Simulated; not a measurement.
# CuSbS2 (Chalcostibite): G0W0 under other settings

A base run on CuSbS2 (Chalcostibite), then changed inputs.

Program: an electronic-structure code. Level of theory: G0W0 on LDA, plane waves, PAW; PAW set soft_1. Results are calculated unless marked as measured.

In doubt: one-shot GW on d or f shells is unsure, so the values of those runs are not to be relied on.

## 1. The starting structure

The structure is orthorhombic, space group Pnma (No. 62). Conventional cell: a = 6.016 Å, b = 3.797 Å, c = 14.499 Å, α = 90.00°, β = 90.00°, γ = 90.00°. Nearest to Cu lie 4 S at 2.27 to 2.32 Å. Nearest to Sb lie 5 S at 2.45 to 3.13 Å. S has 2 Cu at 2.32 Å and 3 Sb at 2.45 to 3.13 Å nearest. Nearest to S lie 2 Cu at 2.27 to 2.32 Å and 2 Sb at 2.59 Å. Farther neighbours and most contacts between anions are not listed.

Structure file:

```cif
data_structure
_symmetry_space_group_name_H-M 'P 1'
_symmetry_Int_Tables_number 1
_cell_length_a 6.0160
_cell_length_b 3.7968
_cell_length_c 14.4990
_cell_angle_alpha 90.000
_cell_angle_beta 90.000
_cell_angle_gamma 90.000
_cell_volume 331.18
loop_
_atom_site_label
_atom_site_type_symbol
_atom_site_fract_x
_atom_site_fract_y
_atom_site_fract_z
_atom_site_occupancy
Cu1 Cu 0.74630 0.75000 0.17210 1
Cu2 Cu 0.75370 0.25000 0.67210 1
Cu3 Cu 0.24630 0.75000 0.32790 1
Cu4 Cu 0.25370 0.25000 0.82790 1
Sb5 Sb 0.22450 0.25000 0.06360 1
Sb6 Sb 0.27550 0.75000 0.56360 1
Sb7 Sb 0.72450 0.25000 0.43640 1
Sb8 Sb 0.77550 0.75000 0.93640 1
S9 S 0.62400 0.25000 0.09600 1
S10 S 0.87600 0.75000 0.59600 1
S11 S 0.12400 0.25000 0.40400 1
S12 S 0.37600 0.75000 0.90400 1
S13 S 0.13100 0.75000 0.17870 1
S14 S 0.36900 0.25000 0.67870 1
S15 S 0.63100 0.75000 0.32130 1
S16 S 0.86900 0.25000 0.82130 1
```

The cell and positions come from the Crystallography Open Database and are kept as given unless a step says otherwise. Spin-orbit coupling is left out unless a step names it.

## 2. The base run: 2×4×2 mesh, 988 empty bands, screening to 120 eV, PAW set soft_1 files

G0W0 replaces the xc potential by the self-energy, built once from these orbitals. Only a window of levels is corrected, while the sums run over the empty bands that the input names. This step takes PAW set soft_1 files.

Contents of input.yaml:

```yaml
crystal:
  lattice:
    - [6.016, 0.0, 0.0]
    - [0.0, 3.7968, 0.0]
    - [0.0, 0.0, 14.499]
  atoms:
    - { symbol: Cu, position: [0.7463, 0.75, 0.1721] }
    - { symbol: Cu, position: [0.7537, 0.25, 0.6721] }
    - { symbol: Cu, position: [0.2463, 0.75, 0.3279] }
    - { symbol: Cu, position: [0.2537, 0.25, 0.8279] }
    - { symbol: Sb, position: [0.2245, 0.25, 0.0636] }
    - { symbol: Sb, position: [0.2755, 0.75, 0.5636] }
    - { symbol: Sb, position: [0.7245, 0.25, 0.4364] }
    - { symbol: Sb, position: [0.7755, 0.75, 0.9364] }
    - { symbol: S, position: [0.624, 0.25, 0.096] }
    - { symbol: S, position: [0.876, 0.75, 0.596] }
    - { symbol: S, position: [0.124, 0.25, 0.404] }
    - { symbol: S, position: [0.376, 0.75, 0.904] }
    - { symbol: S, position: [0.131, 0.75, 0.1787] }
    - { symbol: S, position: [0.369, 0.25, 0.6787] }
    - { symbol: S, position: [0.631, 0.75, 0.3213] }
    - { symbol: S, position: [0.869, 0.25, 0.8213] }
kpoints:
  mp_grid: { grid: [2, 4, 2] }
hamiltonian:
  xc: lda
  pseudopotentials: { kind: paw, paw: { folder: soft_1 }, xc_functional: pbe }
scf:
  occupations: { method: fixed }
gw:
  n_empty_bands: 988
  ecut_chi: 120.0
  qp_bands: [v4, c4]
  qp_kpoints: band_edges
  screening: { model: contour_deformation }
```

Started as:

```sh
$ dft run input.yaml --threads 3 --pin off --max-ram 92160MiB --backend cuda --events-out ev --progress --plain --runs-dir out --devices 1 --max-vram 13GiB
```

Numbers of over 12 decimals in the logs are rounded to 6 here.

Output:

```text
GPUs: using 1 of 1 available (devices: 1).
Engine: dft, x86_64-unknown-linux-gnu
Pseudopotentials: kind: paw
Pseudopotential: Cu, paw, valence charge 19, recommended cutoff 420 eV (normal), soft_1/Cu.paw
Pseudopotential: Sb, paw, valence charge 15, recommended cutoff 420 eV (normal), soft_1/Sb.paw
Pseudopotential: S, paw, valence charge 6, recommended cutoff 420 eV (normal), soft_1/S.paw
Functional definition: SPW92
  exchange = slater_x
  correlation = pw_c
device memory: the entry about to start is reckoned to put 5.0 GiB on a device that reports 36.7 GiB free (of which the cap on the GPU budget leaves the run 13.0 GiB)
GPU FFT provider: cuFFT
GPU libraries: cuBLAS 13.8.2, cuFFT 12.4.0, cuSOLVER 12.3.4
Crystal: 16 atoms, lattice volume = 331.180 Å³
Basis set: ecut = 420 eV, 6481 PW (Γ)
Bands: 111, of which v1, the nominal top of the filled ones, is band 92 counted from 1 (91 counted from 0)
Symmetry: 8 space group operations
Space group: Pnma (ITA 62), of the structure as read, at distance tolerance 6.9e-5 Å
k-points: 12 of 16
Non-local potential: Cu, projectors of the file, l = 0: 3, l = 1: 2, l = 2: 3, l = 3: 1
Non-local potential: Sb, projectors of the file, l = 0: 2, l = 1: 2, l = 2: 2, l = 3: 1
Non-local potential: S, projectors of the file, l = 0: 2, l = 1: 2, l = 2: 1
PAW form: soft (Blöchl's): semilocal exchange-correlation on the pseudo side does not see the compensation charge
PAW frozen core: Cu, regenerated for the run's functional, and the local potential with it (the file was generated under x = pbe(κ = 0.804, μ = 0.219515), c = pbe(β = 0.066725))
PAW frozen core: Sb, regenerated for the run's functional, and the local potential with it (the file was generated under x = pbe(κ = 0.804, μ = 0.219515), c = pbe(β = 0.066725))
PAW frozen core: S, regenerated for the run's functional, and the local potential with it (the file was generated under x = pbe(κ = 0.804, μ = 0.219515), c = pbe(β = 0.066725))
PAW one-centre angular grid: Cu, 590 points (default); XC on 64 Gauss nodes
PAW one-centre angular grid: Sb, 590 points (default); XC on 64 Gauss nodes
PAW one-centre angular grid: S, 110 points (default); XC on 64 Gauss nodes
Initial density: superposition of atomic densities (chi_scale 0.1, normalization cell, long waves kept (reshape's long-wave potential 0.02 eV rms))
Initial wavefunctions: pseudopotential atomic-orbital guess
GPU buffer pool allocated for 121500 grid points (all kernels)
GPU transforms: local potential and band sums: pruned to the plane-wave sphere, on 45×25×100
Functional: x = slater, c = lda
SCF iter   1: F=—  HF=-58528.195436 eV  |F-HF|=—  |Δ(HF+E_count)|=         —  Δρ=3.14e-2  dr2=4.95e0  ethr=3.10e-3  ⟨swp⟩=5.1  Hψ=4514  notcnv=0  defer=193
[...]
device memory: the entry about to start is reckoned to put 10.3 GiB on a device that reports 36.7 GiB free (of which the cap on the GPU budget leaves the run 13.0 GiB)
NSCF: frozen V_eff on 12 k-points
G₀W₀ screening: q 1/12
[... further progress lines ...]
SCF converged after 11 iterations
Free energy (F): -58527.074590 eV
Harris-Foulkes:  -58527.074590 eV  (|F-HF|=2.33e-9)
Internal energy: -58527.074590 eV  (E = F + TS)
E sigma→0 (E₀):  -58527.074590 eV
Fermi energy:    8.604307 eV
--- Per-component energies (eV) ---
  E_band       = -2672.114419
  E_kinetic    = 2543.254384
  E_local      = -32196.889629  (includes V_loc(G=0)·N_el)
  E_nonlocal   = 5448.614724
  E_hartree    = 13703.092700
  E_xc         = -1373.341746
  E_vxc        = -1382.721321  (∫ρ·V_xc dr)
  E_paw        = -29177.998386  (= ΣΔE_a)
  E_vpaw       = -4490.570911  (= ΣTr[D̂ρ^β])
  E_aug_tail   = 0.003852  (compensation charges beyond the density's cutoff)
  E_ewald      = -17479.069958
  E_core_change = 5.259468  (= ΣΔE_core)
  E_smearing   = -0.000000  (= −TS)
  E_closure    = -0.000000  (closes the sum)
  Σ components = -58527.074590   (vs F -58527.074590, Δ=0.00e0)
--- Band table (eV; the first three rows and the last of 12) ---
  k-point 0: bands = [... 88 lower, 8.4284, 8.4798, 8.4997, 8.6043, 9.5728, 9.8448, 9.9249, 10.2197, ... 15 higher]
  k-point 1: bands = [... 88 lower, 8.5252, 8.5252, 8.5672, 8.5672, 9.7027, 9.7027, 10.0594, 10.0594, ... 15 higher]
  k-point 2: bands = [... 88 lower, 7.9220, 8.0256, 8.0653, 8.3735, 9.9383, 10.1796, 10.6348, 10.8946, ... 15 higher]
  k-point 11: bands = [... 88 lower, 7.8144, 7.8144, 7.8144, 7.8144, 9.4138, 9.4138, 9.4138, 9.4138, ... 15 higher]
--- G₀W₀: contour deformation, 8 samples at zero and on the imaginary axis and 1 off it, 16 q-points, 988 empty bands' worth ---
  eigenvalues of the whole cell's RPA ε∞ on this k-mesh (on a slab, of 1 + 4πα/V) = 11.3521, 14.4674, 18.0085; static W/v taken at q = 0 is 0.071590
  gw.qp_kpoints: band_edges: 12 of 12 stored k-points solved, in 1 pass; an edge of the gap read off the rows below is read off those points alone
    ik  band        ε_KS         Σx   Σc(E_QP)       V_xc       Z   E_QP_lin       E_QP  E_QP is
     0    89      8.4284   -32.0143     4.7733   -27.1827  0.6852     8.3701     8.3702  root
     0    90      8.4798   -27.9109     3.7074   -24.1369  0.6997     8.4131     8.4133  root
     0    91      8.4997   -31.2885     4.7447   -26.4603  0.6889     8.4160     8.4162  root
     0    92      8.6043   -31.3936     4.4399   -26.9024  0.6927     8.5529     8.5530  root
     0    93      9.5728   -10.5450    -3.5057   -14.3761  0.7570     9.9005     9.8981  root
     0    94      9.8448   -11.1353    -3.4043   -14.8632  0.7524    10.1711    10.1683  root
     0    95      9.9249   -10.2360    -3.8289   -14.4174  0.7470    10.2822    10.2774  root
     0    96     10.2197   -10.0709    -3.8970   -14.3171  0.7375    10.5688    10.5689  root
[...]
11    93      9.4138   -11.8341    -3.2020   -15.3673  0.7529     9.7472     9.7450  root
    11    94      9.4138   -11.8341    -3.2020   -15.3673  0.7529     9.7472     9.7450  root
    11    95      9.4138   -11.8341    -3.2020   -15.3673  0.7529     9.7472     9.7450  root
    11    96      9.4138   -11.8341    -3.2020   -15.3673  0.7529     9.7472     9.7450  root
```

Wall time 93 s (1 × NVIDIA H100 80GB HBM3 (shared by 6 runs) with 3 threads of AMD EPYC 7R13 (Zen 3), shared host); peak memory 4.7 GiB.

This step gave:

- bands summed: 1080
- RPA ε∞ on this mesh (eigenvalues): 11.35, 14.47, 18.01
- plane waves in the screening matrix: 1021
- q-points in the mesh: 16
- G0W0 gap on the mesh: 1.192 eV
- k of the valence top: 0, 0, 0
- k of the conduction bottom: -0.5, -0.5, -0.5
- starting gap on the mesh: 0.8095 eV
- Z at the valence top: 0.6927
- Z at the conduction bottom: 0.7529
- least direct G0W0 gap on the computed points: 1.345 eV

The gap on the mesh goes from 0.81 eV to 1.19 eV, a correction of +0.38 eV. Between the two edge states, bare exchange in place of the xc potential would open the gap by 8.02 eV, and correlation takes back 7.64 eV.

## 3. Variant: larger pair-density box

input.yaml, as its differences from that of step 2:

```diff
@@ -30,4 +30,4 @@
 gw:
-  n_empty_bands: 988
-  ecut_chi: 120.0
+  n_empty_bands: 752
+  ecut_chi: 100
   qp_bands: [v4, c4]
@@ -35 +35,2 @@
   screening: { model: contour_deformation }
+  ecutfock_ratio: 2
```

Output:

```text
GPUs: using 1 of 1 available (devices: 1).
[...]
GPU FFT provider: cuFFT
GPU libraries: cuBLAS 13.8.2, cuFFT 12.4.0, cuSOLVER 12.3.4
Crystal: 16 atoms, lattice volume = 331.180 Å³
Basis set: ecut = 420 eV, 6481 PW (Γ)
Bands: 111, of which v1, the nominal top of the filled ones, is band 92 counted from 1 (91 counted from 0)
Symmetry: 8 space group operations
[...]
k-points: 12 of 16
[...]
GPU buffer pool allocated for 121500 grid points (all kernels)
[...]
SCF iter   1: F=—  HF=-58528.195436 eV  |F-HF|=—  |Δ(HF+E_count)|=         —  Δρ=3.14e-2  dr2=4.95e0  ethr=3.10e-3  ⟨swp⟩=5.1  Hψ=4514  notcnv=0  defer=193
[...]
SCF iter  11: F=-58527.074590 eV  HF=-58527.074590 eV  |F-HF|=2.33e-9  |Δ(HF+E_count)|=   1.53e-8  Δρ=1.82e-6  dr2=1.33e-8  ethr=5.43e-11  ⟨swp⟩=13.3  Hψ=6144  notcnv=0
SCF 1 converged in 11 iterations: F = -58527.074590 eV  dr2 = 1.33e-8
[...]
NSCF: frozen V_eff on 12 k-points
[...]
G₀W₀ screening: q 1/12
[... further progress lines ...]
SCF converged after 11 iterations
Free energy (F): -58527.074590 eV
[...]
Internal energy: -58527.074590 eV  (E = F + TS)
E sigma→0 (E₀):  -58527.074590 eV
Fermi energy:    8.604307 eV
[...]
--- Band table (eV; the first three rows and the last of 12) ---
  k-point 0: bands = [... 88 lower, 8.4284, 8.4798, 8.4997, 8.6043, 9.5728, 9.8448, 9.9249, 10.2197, ... 15 higher]
  k-point 1: bands = [... 88 lower, 8.5252, 8.5252, 8.5672, 8.5672, 9.7027, 9.7027, 10.0594, 10.0594, ... 15 higher]
  k-point 2: bands = [... 88 lower, 7.9220, 8.0256, 8.0653, 8.3735, 9.9383, 10.1796, 10.6348, 10.8946, ... 15 higher]
  k-point 11: bands = [... 88 lower, 7.8144, 7.8144, 7.8144, 7.8144, 9.4138, 9.4138, 9.4138, 9.4138, ... 15 higher]
[...]
0    89      8.4284   -32.0143     4.7922   -27.1827  0.6861     8.3890     8.3890  root
     0    90      8.4798   -27.9109     3.7410   -24.1369  0.7006     8.4468     8.4468  root
     0    91      8.4997   -31.2885     4.7671   -26.4603  0.6898     8.4385     8.4387  root
     0    92      8.6043   -31.3936     4.4628   -26.9024  0.6935     8.5758     8.5759  root
     0    93      9.5728   -10.5450    -3.4405   -14.3761  0.7575     9.9668     9.9633  root
     0    94      9.8448   -11.1353    -3.3381   -14.8632  0.7530    10.2388    10.2346  root
     0    95      9.9249   -10.2360    -3.7618   -14.4174  0.7475    10.3512    10.3444  root
     0    96     10.2197   -10.0709    -3.8336   -14.3171  0.7386    10.6350    10.6324  root
[...]
11    93      9.4138   -11.8341    -3.1444   -15.3673  0.7535     9.8058     9.8026  root
    11    94      9.4138   -11.8341    -3.1444   -15.3673  0.7535     9.8058     9.8026  root
    11    95      9.4138   -11.8341    -3.1444   -15.3673  0.7535     9.8058     9.8026  root
    11    96      9.4138   -11.8341    -3.1444   -15.3673  0.7535     9.8058     9.8026  root
```

Wall time 2.2 min (1 × NVIDIA H100 80GB HBM3 (shared by 6 runs) with 3 threads); peak memory 3.4 GiB; 4.1 min of CPU time.

The G0W0 gap on the mesh is 1.227 eV.

Against the base:

| setting | base | variant |
| --- | --- | --- |
| empty bands | 988 | 752 |
| screening cutoff (eV) | 120.0 | 100 |
| ecutfock ratio | - | 2 |

| quantity | variant | base |
| --- | --- | --- |
| starting gap on the mesh | 0.809 | 0.809 |
| G0W0 gap on the mesh | 1.227 | 1.192 |
| least direct G0W0 gap on the computed points | 1.387 | 1.345 |
| Z at the valence top | 0.694 | 0.693 |
| Z at the conduction bottom | 0.753 | 0.753 |

## 4. Variant: low screening cutoff

input.yaml, as its differences from that of step 3:

```diff
@@ -30,4 +30,4 @@
 gw:
-  n_empty_bands: 752
-  ecut_chi: 100
+  n_empty_bands: 988
+  ecut_chi: 25
   qp_bands: [v4, c4]
@@ -35,2 +35 @@
   screening: { model: contour_deformation }
-  ecutfock_ratio: 2
```

Output:

```text
GPUs: using 1 of 1 available (devices: 1).
[...]
GPU FFT provider: cuFFT
GPU libraries: cuBLAS 13.8.2, cuFFT 12.4.0, cuSOLVER 12.3.4
Crystal: 16 atoms, lattice volume = 331.180 Å³
Basis set: ecut = 420 eV, 6481 PW (Γ)
Bands: 111, of which v1, the nominal top of the filled ones, is band 92 counted from 1 (91 counted from 0)
Symmetry: 8 space group operations
[...]
k-points: 12 of 16
[...]
GPU buffer pool allocated for 121500 grid points (all kernels)
[...]
SCF iter   1: F=—  HF=-58528.195436 eV  |F-HF|=—  |Δ(HF+E_count)|=         —  Δρ=3.14e-2  dr2=4.95e0  ethr=3.10e-3  ⟨swp⟩=5.1  Hψ=4514  notcnv=0  defer=193
[...]
SCF iter  11: F=-58527.074590 eV  HF=-58527.074590 eV  |F-HF|=2.33e-9  |Δ(HF+E_count)|=   1.53e-8  Δρ=1.82e-6  dr2=1.33e-8  ethr=5.43e-11  ⟨swp⟩=13.3  Hψ=6144  notcnv=0
SCF 1 converged in 11 iterations: F = -58527.074590 eV  dr2 = 1.33e-8
[...]
G₀W₀ screening: q 1/12
[... further progress lines ...]
SCF converged after 11 iterations
Free energy (F): -58527.074590 eV
[...]
Internal energy: -58527.074590 eV  (E = F + TS)
E sigma→0 (E₀):  -58527.074590 eV
Fermi energy:    8.604307 eV
[...]
--- Band table (eV; the first three rows and the last of 12) ---
  k-point 0: bands = [... 88 lower, 8.4284, 8.4798, 8.4997, 8.6043, 9.5728, 9.8448, 9.9249, 10.2197, ... 15 higher]
  k-point 1: bands = [... 88 lower, 8.5252, 8.5252, 8.5672, 8.5672, 9.7027, 9.7027, 10.0594, 10.0594, ... 15 higher]
  k-point 2: bands = [... 88 lower, 7.9220, 8.0256, 8.0653, 8.3735, 9.9383, 10.1796, 10.6348, 10.8946, ... 15 higher]
  k-point 11: bands = [... 88 lower, 7.8144, 7.8144, 7.8144, 7.8144, 9.4138, 9.4138, 9.4138, 9.4138, ... 15 higher]
[...]
0    89      8.4284   -32.0143     4.1959   -27.1827  0.7168     7.7767     7.7927  root
     0    90      8.4798   -27.9109     3.3846   -24.1369  0.7285     8.0858     8.0904  root
     0    91      8.4997   -31.2885     4.2460   -26.4603  0.7187     7.9045     7.9176  root
     0    92      8.6043   -31.3936     3.9250   -26.9024  0.7240     8.0273     8.0381  root
     0    93      9.5728   -10.5450    -3.1705   -14.3761  0.7716    10.2462    10.2333  root
     0    94      9.8448   -11.1353    -3.0592   -14.8632  0.7679    10.5260    10.5134  root
     0    95      9.9249   -10.2360    -3.4453   -14.4174  0.7623    10.6791    10.6610  root
     0    96     10.2197   -10.0709    -3.5425   -14.3171  0.7536    10.9343    10.9234  root
[...]
11    93      9.4138   -11.8341    -2.9955   -15.3673  0.7682     9.9583     9.9515  root
    11    94      9.4138   -11.8341    -2.9955   -15.3673  0.7682     9.9583     9.9515  root
    11    95      9.4138   -11.8341    -2.9955   -15.3673  0.7682     9.9583     9.9515  root
    11    96      9.4138   -11.8341    -2.9955   -15.3673  0.7682     9.9583     9.9515  root
```

Run time: 2.1 min. Hardware: 1 × NVIDIA H100 80GB HBM3 (shared by 6 runs) with 3 threads; peak memory 3.3 GiB; 4 min of CPU time.

Against the base:

| setting | base | variant |
| --- | --- | --- |
| screening cutoff (eV) | 120.0 | 25 |

| quantity | variant | base |
| --- | --- | --- |
| starting gap on the mesh | 0.809 | 0.809 |
| G0W0 gap on the mesh | 1.818 | 1.192 |
| least direct G0W0 gap on the computed points | 2.143 | 1.345 |
| Z at the valence top | 0.728 | 0.693 |
| Z at the conduction bottom | 0.768 | 0.753 |

## 5. What came out

```yaml
base: 1.19 eV, 93 s
larger_pair_density_box: 1.23 eV, 2.2 min
low_screening_cutoff: 1.82 eV, 2.1 min
```

What this shows: Larger pair-density box: the gap moves by +0.03 eV. The variant differs from the base in empty bands, screening cutoff and ecutfock ratio together, so the change can't be laid to one of them. Low screening cutoff: the gap moves by +0.63 eV; such settings are too crude to quote. All runs here use a coarse mesh and modest cutoffs; they test settings and are not final values. The 2×4×2 mesh is coarse for this cell (its supercell is 12 Å along the shortest edge). The RPA ε∞ on it, from the LDA start, is 11.35, 14.47 and 18.01; such meshes misread the long-range screening, most where the gap is narrow. A d shell, filled or nearly so, lies near the gap. One-shot GW converges very slowly in bands there, not always from below, and on a semilocal start the gap tends to come out low; starts rich in exact exchange can overshoot instead. The many-body steps are scalar-relativistic: spin-orbit coupling is not in them.

[Paths, hosts, dates, memory and timing lines, banners, echoed tables and standing remarks are left out of the program output.]

[Logs are printed without paths, hosts, clocks, repeated set-up lines and the standing remarks that a program may print on its own settings, such as how far it seeks lower states.]

[Runs of the session that timed out or met a known fault of the program may be left out.]

[Cells called generated may have been cut or substituted from an entry of the Crystallography Open Database or the Materials Project.]

[Hosts, paths, dates, database ids (printed as entryN), source tags and the programs' standing remarks are cut or masked in the printed files.]
